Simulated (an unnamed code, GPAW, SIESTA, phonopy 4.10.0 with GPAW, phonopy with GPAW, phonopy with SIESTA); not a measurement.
# GaSb (F-43m): zone-centre modes from displaced atoms

Wanted: relaxed cell and Γ modes of GaSb (F-43m), from more than one program.

Main program and level: GPAW 26.7.0; DFT LDA, scalar-relativistic, plane waves, GPAW PAW setups (first level).

The database entry behind the starting cell differs from later determinations by our own check (about 0.4 % long), so it need not match the best structure at ambient conditions.

**1. The structure**

It takes space group F-43m (No. 216, cubic). The conventional cell has a = 6.118 Å, b = 6.118 Å, c = 6.118 Å, α = 90.00°, β = 90.00°, γ = 90.00°. Ga has 4 Sb at 2.65 Å nearest. Nearest to Sb lie 4 Ga at 2.65 Å. Farther neighbours are not listed.

**2. A first look**

A cheap run with smearing and empty bands tells whether the crystal has a gap, which sets the smearing width and the k meshes later on.

This step: DFT LDA, scalar-relativistic, plane waves, PAW (unnamed code).

input.yaml reads:

```yaml
crystal:
  lattice:
    - [0.0, 3.059, 3.059]
    - [3.059, 0.0, 3.059]
    - [3.059, 3.059, 0.0]
  atoms:
    - { symbol: Ga, position: [0.0, 0.0, 0.0] }
    - { symbol: Sb, position: [0.25, 0.25, 0.25] }
kpoints:
  mp_grid: { grid: [6, 6, 6] }
hamiltonian:
  xc: lda
scf:
  occupations: { method: gaussian, width: 0.1 }
output:
  forces: true
  stress: true
  eigenvalues: true
```

The run is started by

```bash
$ dft run input.yaml --threads 4 --pin off --max-ram 9216MiB --backend cpu --events-out ev --progress --plain --runs-dir out
```

Numbers of over 12 decimals in the logs are rounded to 6 here.

The log of the run:

```text
Engine: dft, x86_64-unknown-linux-gnu
Pseudopotentials: kind: paw
Pseudopotential: Ga, paw, valence charge 13, recommended cutoff 420 eV (normal), Ga.paw
Pseudopotential: Sb, paw, valence charge 15, recommended cutoff 420 eV (normal), Sb.paw
Functional definition: SPW92
  exchange = slater_x
  correlation = pw_c
Crystal: 2 atoms, lattice volume = 57.249 Å³
Basis set: ecut = 420 eV, 1139 PW (Γ)
Bands: 18, of which v1, the nominal top of the filled ones, is band 14 counted from 1 (13 counted from 0)
Symmetry: 24 space group operations
Space group: F-43m (ITA 216), of the structure as read, at distance tolerance 3.9e-5 Å
k-points: 16 of 216 (time reversal used)
Non-local potential: Ga, projectors of the file, l = 0: 2, l = 1: 2, l = 2: 3, l = 3: 1
Non-local potential: Sb, projectors of the file, l = 0: 2, l = 1: 2, l = 2: 2, l = 3: 2
[...]
E_ewald      = -2493.919138
  E_core_change = 2.287303  (= ΣΔE_core)
  E_smearing   = -0.000719  (= −TS)
  E_closure    = -0.000000  (closes the sum)
  Σ components = -10043.009577   (vs F -10043.009577, Δ=0.00e0)
--- Forces (eV/Å), atoms counted from 1 ---
  atom   1  Ga     0.00000000    -0.00000000    -0.00000000
  atom   2  Sb    -0.00000000    -0.00000000    -0.00000000
  max |Σ_I F_I| component: 5.55e-17 eV/Å
--- Stress (GPa, compression-positive) ---
       -1.645290       0.000000      -0.000000
        0.000000      -1.645290       0.000000
       -0.000000       0.000000      -1.645290
  P = ⅓ Tr σ = -1.6453 GPa (-16.453 kbar)
--- Band table (eV; the first three rows and the last of 16) ---
  k-point 0: bands = [... 10 lower, -4.1443, 7.2136, 7.3939, 7.3939, 7.3939, 10.1626, 10.1626, 10.1626]
  k-point 1: bands = [... 10 lower, -3.8634, 4.6199, 6.9929, 6.9929, 8.2878, 10.7022, 10.7022, 11.2611]
  k-point 2: bands = [... 10 lower, -3.1161, 2.1695, 6.4516, 6.4516, 7.8643, 11.1518, 11.1518, 13.7099]
  k-point 15: bands = [... 10 lower, -1.6854, 0.6452, 4.2062, 4.3800, 9.8950, 10.1547, 13.4197, 13.4511]
[key lines of the parts left out:]
SCF converged after 6 iterations
Free energy (F): -10043.009577 eV
Fermi energy:    7.424400 eV
```

Wall time 0.46 s (4 threads of Intel Xeon Platinum 8488C (Sapphire Rapids), shared host); peak memory 0.39 GiB.

Worked out from the results:

- pressure: -1.645 GPa
- volume per atom: 28.62 Å³
- gap on the k-mesh: 0 eV

No gap opens on this mesh, so smearing is kept; the start stands at -1.6 GPa.

**3. Relaxing the cell, GPAW LDA**

A level has its own equilibrium cell, which is sought here; levels that aren't relaxed below take the first one's cell. Plane waves don't move with the atoms and converge with the cutoff; the PAW setups add fixed atomic parts.

This step: DFT LDA, scalar-relativistic, plane waves, GPAW PAW setups (GPAW 26.7.0).

relax.py reads:

```python
import os
import numpy as np
from ase.io import read, write
from gpaw import GPAW, PW, FermiDirac
from ase.constraints import FixSymmetry
from ase.optimize import BFGS
from ase.filters import FrechetCellFilter

def calculator(label):
    return GPAW(mode=PW(650), xc='LDA', kpts={'size': (12, 12, 12), 'gamma': True}, occupations=FermiDirac(0.1),
                convergence={'forces': 1e-4, 'density': 1e-7}, maxiter=200, txt=label + '.txt')

atoms = read('POSCAR')
atoms.set_constraint(FixSymmetry(atoms, symprec=1e-3))
atoms.calc = calculator('relax')
opt = BFGS(FrechetCellFilter(atoms), trajectory='relax.traj')
if not opt.run(fmax=0.002, steps=80):
    raise RuntimeError('relaxation not converged')
print('cell', atoms.cell.cellpar().round(4), 'volume per atom', round(atoms.get_volume() / len(atoms), 4))
```

POSCAR reads:

```
Ga Sb
 1.0000000000000000
     0.0000000000000000    3.0590000000000002    3.0590000000000002
     3.0590000000000002    0.0000000000000000    3.0590000000000002
     3.0590000000000002    3.0590000000000002    0.0000000000000000
 Ga  Sb 
   1   1
Direct
  0.0000000000000000  0.0000000000000000 -0.0000000000000000
  0.2500000000000001  0.2500000000000001  0.2499999999999999
```

The run is started by

```bash
$ mpirun -n 4 gpaw python relax.py
```

The log of the run:

```text
[clock times left out]
Step          Energy          fmax
BFGS:    0       -8.983746        0.314994
BFGS:    1       -8.987578        0.254478
BFGS:    2       -8.994483        0.012725
BFGS:    3       -8.994503        0.000475
cell [ 4.2776  4.2776  4.2776 60.     60.     60.    ] volume per atom 27.6737
cell [ 4.2776  4.2776  4.2776 60.     60.     60.    ] volume per atom 27.6737
cell [ 4.2776  4.2776  4.2776 60.     60.     60.    ] volume per atom 27.6737
cell [ 4.2776  4.2776  4.2776 60.     60.     60.    ] volume per atom 27.6737
```

Step by step:

```
step  energy less that of the first step (eV)  volume (Å³)
   1                                   0.0000        57.25
   2                                  -0.0038        56.86
   3                                  -0.0107        55.27
   4                                  -0.0108        55.35
```

```
conventional cell, symmetrised  before  after  change
                         a (Å)   6.118  6.049  -1.1 %
                         b (Å)   6.118  6.049  -1.1 %
                         c (Å)   6.118  6.049  -1.1 %
              volume (Å³/atom)   28.62  27.67  -3.3 %
```

The relaxed structure:

```xyz
2
Lattice="0.0000 3.0247 3.0247 3.0247 0.0000 3.0247 3.0247 3.0247 0.0000" Properties=species:S:1:pos:R:3 pbc="T T T"
Ga    0.0000    0.0000    0.0000
Sb    1.5124    1.5124    1.5124
```

Numbers from this step:

```
volume per atom : 27.67 Å³
```

The cutoff is raised for this step, since the stress converges more slowly than the forces and a low one would shrink the cell.

**4. Displaced cells, GPAW LDA (own cell)**

At the zone centre all cells move alike, so single atoms of the unit cell are moved, by 0.02 Å along the few directions that symmetry leaves unlike.

forces.py reads:

```python
import os
import numpy as np
from ase.io import read, write
from gpaw import GPAW, PW, FermiDirac
from glob import glob
from ase.parallel import parprint, world

def calculator(label):
    return GPAW(mode=PW(600), xc='LDA', kpts={'size': (12, 12, 12), 'gamma': True}, occupations=FermiDirac(0.1),
                convergence={'forces': 1e-4, 'density': 1e-7}, maxiter=200, txt=label + '.txt')

forces = []
for name in sorted(glob('POSCAR-*')):
    atoms = read(name, format='vasp')
    atoms.calc = calculator(name.replace('POSCAR', 'disp'))
    forces.append(atoms.get_forces())
    parprint(name, 'energy', round(atoms.get_potential_energy(), 6), 'eV  largest force', round(float(abs(forces[-1]).max()), 5), 'eV/A', flush=True)
if world.rank == 0:
    np.save('forces.npy', np.array(forces))
```

POSCAR reads:

```
Ga Sb
 1.0000000000000000
     0.0000000000000000    3.0247467000000041    3.0247467000000010
     3.0247467000000010    0.0000000000000000    3.0247467000000006
     3.0247467000000010    3.0247467000000037    0.0000000000000000
 Ga  Sb 
   1   1
Direct
  0.0000000000000000  0.0000000000000000 -0.0000000000000000
  0.2499999999999999  0.2499999999999999  0.2500000000000001
```

displace.py reads:

```python
import phonopy
from phonopy.interface.calculator import read_crystal_structure, write_supercells_with_displacements

cell, info = read_crystal_structure('POSCAR', interface_mode='vasp')
ph = phonopy.Phonopy(cell, supercell_matrix=[1, 1, 1], primitive_matrix='P')
ph.generate_displacements(distance=0.02)
write_supercells_with_displacements('vasp', ph.supercell, ph.supercells_with_displacements)
ph.save('phonopy_disp.yaml')
print(len(ph.supercells_with_displacements), 'displaced supercells of', len(ph.supercell), 'atoms')
```

The run is started by

```bash
$ python displace.py
$ mpirun -n 4 gpaw python forces.py
```

The log of the run:

```text
POSCAR-001 energy -8.99165 eV  largest force 0.11856 eV/A
POSCAR-002 energy -8.99165 eV  largest force 0.11856 eV/A
```

Worked out from the results:

```yaml
net_force_left_over_by_displaced_cell: 0, 0 eV/Å
```

The largest force component is 0.12 eV/Å.

**5. Force constants by phonopy, GPAW LDA (own cell)**

Forces over shifts give the constants, symmetry fills in the rest, and the drift of the forces is removed so that the acoustic modes vanish at Γ.

phonons.py reads:

```python
import numpy as np
import phonopy

ph = phonopy.load('phonopy_disp.yaml', produce_fc=False, is_nac=False)
f = np.load('forces.npy')
ph.forces = f - f.mean(axis=1, keepdims=True)
ph.produce_force_constants()
ph.symmetrize_force_constants()
ph.run_qpoints([[0, 0, 0]])
print('THz', np.round(ph.qpoints.frequencies[0], 3))
ph.set_irreps([0, 0, 0], degeneracy_tolerance=0.05)
ph.show_irreps()
```

The run is started by

```bash
$ python phonons.py
```

The log of the run:

```text
THz [-0.    -0.     0.     6.798  6.798  6.798]

-------------------------------
  Irreducible representations
-------------------------------
q-point: [0. 0. 0.]
Point group: -43m
Point group at q-point: -43m

Original rotation matrices:

     1         2         3         4         5         6
 --------  --------  --------  --------  --------  --------
  1  0  0   0  1  0   0  0  1  -1 -1 -1  -1 -1 -1   1  0  0
  0  1  0   0  0  1  -1 -1 -1   1  0  0   0  0  1  -1 -1 -1
  0  0  1  -1 -1 -1   1  0  0   0  1  0   0  1  0   0  0  1

     7         8         9        10        11        12
 --------  --------  --------  --------  --------  --------
  0  1  0   0  0  1  -1 -1 -1   1  0  0   0  1  0   0  0  1
  1  0  0   0  1  0   1  0  0   0  1  0   0  0  1  -1 -1 -1
 -1 -1 -1   1  0  0   0  0  1  -1 -1 -1   1  0  0   0  1  0

    13        14        15        16        17        18
 --------  --------  --------  --------  --------  --------
  1  0  0   0  1  0   0  0  1  -1 -1 -1   0  1  0   0  0  1
 -1 -1 -1   1  0  0   0  1  0   0  0  1  -1 -1 -1   1  0  0
  0  1  0   0  0  1  -1 -1 -1   1  0  0   0  0  1  -1 -1 -1

    19        20        21        22        23        24
 --------  --------  --------  --------  --------  --------
 -1 -1 -1   1  0  0   0  0  1  -1 -1 -1   1  0  0   0  1  0
  0  1  0   0  0  1   1  0  0   0  1  0   0  0  1  -1 -1 -1
  1  0  0   0  1  0   0  1  0   0  0  1  -1 -1 -1   1  0  0

Transformation matrix:

 0.000  0.500  0.500
-0.500 -0.500  0.000
 0.500  0.000  0.500

Rotation matrices after transformation matrix:

     E        S4        C2        S4        C2        sgd
 --------  --------  --------  --------  --------  --------
  1  0  0   0  1  0  -1  0  0   0 -1  0   1  0  0   0  1  0
  0  1  0  -1  0  0   0 -1  0   1  0  0   0 -1  0   1  0  0
  0  0  1   0  0 -1   0  0  1   0  0 -1   0  0 -1   0  0  1

    C2        sgd       C3        sgd       C3        S4
 --------  --------  --------  --------  --------  --------
 -1  0  0   0 -1  0   0  0  1   0  0 -1   0  0  1   0  0 -1
  0  1  0  -1  0  0   1  0  0   0  1  0  -1  0  0   0 -1  0
  0  0 -1   0  0  1   0  1  0  -1  0  0   0 -1  0   1  0  0

    C3        sgd       C3        S4        C3        S4
 --------  --------  --------  --------  --------  --------
  0  0 -1   0  0  1   0  0 -1   0  0  1   0  1  0  -1  0  0
  1  0  0   0  1  0  -1  0  0   0 -1  0   0  0  1   0  0 -1
  0 -1  0   1  0  0   0  1  0  -1  0  0   1  0  0   0  1  0

    C3        sgd       C3        sgd       C3        S4
 --------  --------  --------  --------  --------  --------
  0 -1  0   1  0  0   0 -1  0   1  0  0   0  1  0  -1  0  0
  0  0  1   0  0 -1   0  0 -1   0  0  1   0  0 -1   0  0  1
 -1  0  0   0 -1  0   1  0  0   0  1  0  -1  0  0   0 -1  0

Character table:

  1 (  -0.000): T2
    ( 3,   0.0) ( 1, 180.0) ( 1, 180.0) ( 1, 180.0) ( 1, 180.0) ( 1,   0.0)
    ( 1, 180.0) ( 1,   0.0) ( 0,   0.0) ( 1,   0.0) ( 0,   0.0) ( 1, 180.0)
    ( 0,   0.0) ( 1,   0.0) ( 0,   0.0) ( 1, 180.0) ( 0,   0.0) ( 1, 180.0)
    ( 0,   0.0) ( 1,   0.0) ( 0,   0.0) ( 1,   0.0) ( 0,   0.0) ( 1, 180.0)

  4 (   6.798): T2
    ( 3,   0.0) ( 1, 180.0) ( 1, 180.0) ( 1, 180.0) ( 1, 180.0) ( 1,   0.0)
    ( 1, 180.0) ( 1,   0.0) ( 0,   0.0) ( 1,   0.0) ( 0,   0.0) ( 1, 180.0)
    ( 0,   0.0) ( 1,   0.0) ( 0,   0.0) ( 1, 180.0) ( 0,   0.0) ( 1, 180.0)
    ( 0,   0.0) ( 1,   0.0) ( 0,   0.0) ( 1,   0.0) ( 0,   0.0) ( 1, 180.0)
```

Worked out from the results:

| Property | Result |
| --- | --- |
| highest optical zone-centre mode (no LO-TO term) | 226.8 cm⁻¹ |
| lowest optical zone-centre mode | 226.8 cm⁻¹ |

No LO-TO term; unit eigenvectors of the mass-weighted matrix. Modes at Γ, with each element's share of the kinetic energy:

```
mode  frequency (cm⁻¹)  symmetry  Ga %  Sb %
   1               0.0        T2    36    64
   2               0.0        T2    36    64
   3               0.0        T2    36    64
   4             226.8        T2    64    36
   5             226.8        T2    64    36
   6             226.8        T2    64    36
```

Displacements in mode 4 (226.8 cm⁻¹), the largest set to 1:
```
Ga1  0.00  0.00  1.00
Sb2  0.00  0.00 -0.57
```

The lowest optical mode at Γ lies at 227 cm⁻¹.

**6. Relaxing the cell, SIESTA LDA DZP**

A level has its own equilibrium cell, which is sought here; levels that aren't relaxed below take the first one's cell. Strictly confined atomic orbitals (DZP) keep the basis small; forces then carry an error of the basis and a ripple from the real-space grid.

This step: DFT LDA, numerical atomic orbitals (DZP), PseudoDojo norm-conserving pseudopotentials converted to PSML (SIESTA 5.4.2).

relax.py reads:

```python
import os
import numpy as np
from ase.io import read, write
from ase.units import Rydberg
from ase.calculators.siesta import Siesta
from ase.calculators.siesta.parameters import Species
from ase.constraints import FixSymmetry
from ase.optimize import BFGS
from ase.filters import FrechetCellFilter

def calculator(label):
    return Siesta(label='siesta', directory=label, command='mpirun -n 4 siesta < PREFIX.fdf > PREFIX.out', xc='PW92', basis_set='DZP',
                  energy_shift=0.005 * Rydberg, mesh_cutoff=800 * Rydberg, spin='non-polarized', pseudo_path=os.path.abspath('pseudo'), symlink_pseudos=True,
                  species=[Species(symbol=e, basis_set='DZP', pseudopotential=e + '.psml') for e in ['Ga', 'Sb']],
                  fdf_arguments={'kgrid.MonkhorstPack': ['12 0 0 0.0', '0 12 0 0.0', '0 0 12 0.0'], 'SCF.DM.Tolerance': 1e-6, 'MaxSCFIterations': 200, 'SCF.MustConverge': True,
                                 'ElectronicTemperature': '0.1 eV', 'SCF.Mixer.Weight': 0.2, 'SCF.Mixer.History': 8, 'Diag.ParallelOverK': True,
                                 'Grid.CellSampling': ['0.5 0.5 0.0', '0.5 0.0 0.5', '0.0 0.5 0.5']})

atoms = read('POSCAR')
atoms.set_constraint(FixSymmetry(atoms, symprec=1e-3))
atoms.calc = calculator('relax')
opt = BFGS(FrechetCellFilter(atoms), trajectory='relax.traj')
if not opt.run(fmax=0.002, steps=80):
    raise RuntimeError('relaxation not converged')
print('cell', atoms.cell.cellpar().round(4), 'volume per atom', round(atoms.get_volume() / len(atoms), 4))
```

POSCAR is that of step 4.

The run is started by

```bash
$ python relax.py
```

The log of the run:

```text
[clock times left out]
Step          Energy          fmax
BFGS:    0    -4546.188538        0.096719
BFGS:    1    -4546.188896        0.076112
BFGS:    2    -4546.189489        0.004305
BFGS:    3    -4546.189490        0.000190
cell [ 4.2922  4.2922  4.2922 60.     60.     60.    ] volume per atom 27.957
```

Relaxation path:

```
step  energy less that of the first step (eV)  largest force (eV/Å)  volume (Å³)
   1                                   0.0000                0.0001        55.35
   2                                  -0.0004                0.0001        55.46
   3                                  -0.0010                0.0002        55.89
   4                                  -0.0010                0.0002        55.91
```

```
conventional cell, symmetrised  before  after  change
                         a (Å)   6.049  6.070  +0.3 %
                         b (Å)   6.049  6.070  +0.3 %
                         c (Å)   6.049  6.070  +0.3 %
              volume (Å³/atom)   27.67  27.96  +1.0 %
```

The relaxed structure:

```cif
data_structure
_symmetry_space_group_name_H-M 'P 1'
_symmetry_Int_Tables_number 1
_cell_length_a 4.2922
_cell_length_b 4.2922
_cell_length_c 4.2922
_cell_angle_alpha 60.000
_cell_angle_beta 60.000
_cell_angle_gamma 60.000
_cell_volume 55.91
loop_
_atom_site_label
_atom_site_type_symbol
_atom_site_fract_x
_atom_site_fract_y
_atom_site_fract_z
_atom_site_occupancy
Ga1 Ga 0.00000 0.00000 0.00000 1
Sb2 Sb 0.25000 0.25000 0.25000 1
```

Worked out from the results:

```yaml
volume_per_atom: 27.96 Å³
```

Its volume is 1.0 % above that of the first level.

**7. Forces on displaced atoms, SIESTA LDA DZP (own cell)**

forces.py reads:

```python
import os
import numpy as np
from ase.io import read, write
from ase.units import Rydberg
from ase.calculators.siesta import Siesta
from ase.calculators.siesta.parameters import Species
from glob import glob

def calculator(label):
    return Siesta(label='siesta', directory=label, command='mpirun -n 4 siesta < PREFIX.fdf > PREFIX.out', xc='PW92', basis_set='DZP',
                  energy_shift=0.005 * Rydberg, mesh_cutoff=800 * Rydberg, spin='non-polarized', pseudo_path=os.path.abspath('pseudo'), symlink_pseudos=True,
                  species=[Species(symbol=e, basis_set='DZP', pseudopotential=e + '.psml') for e in ['Ga', 'Sb']],
                  fdf_arguments={'kgrid.MonkhorstPack': ['12 0 0 0.0', '0 12 0 0.0', '0 0 12 0.0'], 'SCF.DM.Tolerance': 1e-6, 'MaxSCFIterations': 200, 'SCF.MustConverge': True,
                                 'ElectronicTemperature': '0.1 eV', 'SCF.Mixer.Weight': 0.2, 'SCF.Mixer.History': 8, 'Diag.ParallelOverK': True,
                                 'Grid.CellSampling': ['0.5 0.5 0.0', '0.5 0.0 0.5', '0.0 0.5 0.5']})

forces = []
for name in sorted(glob('POSCAR-*')):
    atoms = read(name, format='vasp')
    atoms.calc = calculator(name.replace('POSCAR', 'disp'))
    forces.append(atoms.get_forces())
    print(name, 'energy', round(atoms.get_potential_energy(), 6), 'eV  largest force', round(float(abs(forces[-1]).max()), 5), 'eV/A', flush=True)
np.save('forces.npy', np.array(forces))
```

POSCAR reads:

```
Ga Sb
 1.0000000000000000
     0.0000000000000000    3.0350347999999991    3.0350347999999978
     3.0350348000000009    0.0000000000000000    3.0350347999999991
     3.0350348000000009    3.0350348000000000    0.0000000000000000
 Ga  Sb 
   1   1
Direct
  0.0000000000000000  0.0000000000000000 -0.0000000000000000
  0.2500000000000000  0.2500000000000000  0.2500000000000000
```

displace.py is that of step 4.

The run is started by

```bash
$ python displace.py
$ python forces.py
```

The log of the run:

```text
POSCAR-001 energy -4546.186201 eV  largest force 0.11853 eV/A
POSCAR-002 energy -4546.186204 eV  largest force 0.11845 eV/A
```

Numbers from this step:

```
net force left over, by displaced cell : 1.10e-4, 2.30e-4 eV/Å
```

The largest force component is 0.12 eV/Å.

(Part 1 of 2 ends here.)

[Host names and launcher messages were left out of these logs when they were recorded.]

[Logs are printed without paths, hosts, clocks, repeated set-up lines and the standing remarks that a program may print on its own settings, such as how far it seeks lower states.]

[Hosts, paths, dates, database ids (printed as entryN), source tags and the programs' standing remarks are cut or masked in the printed files.]
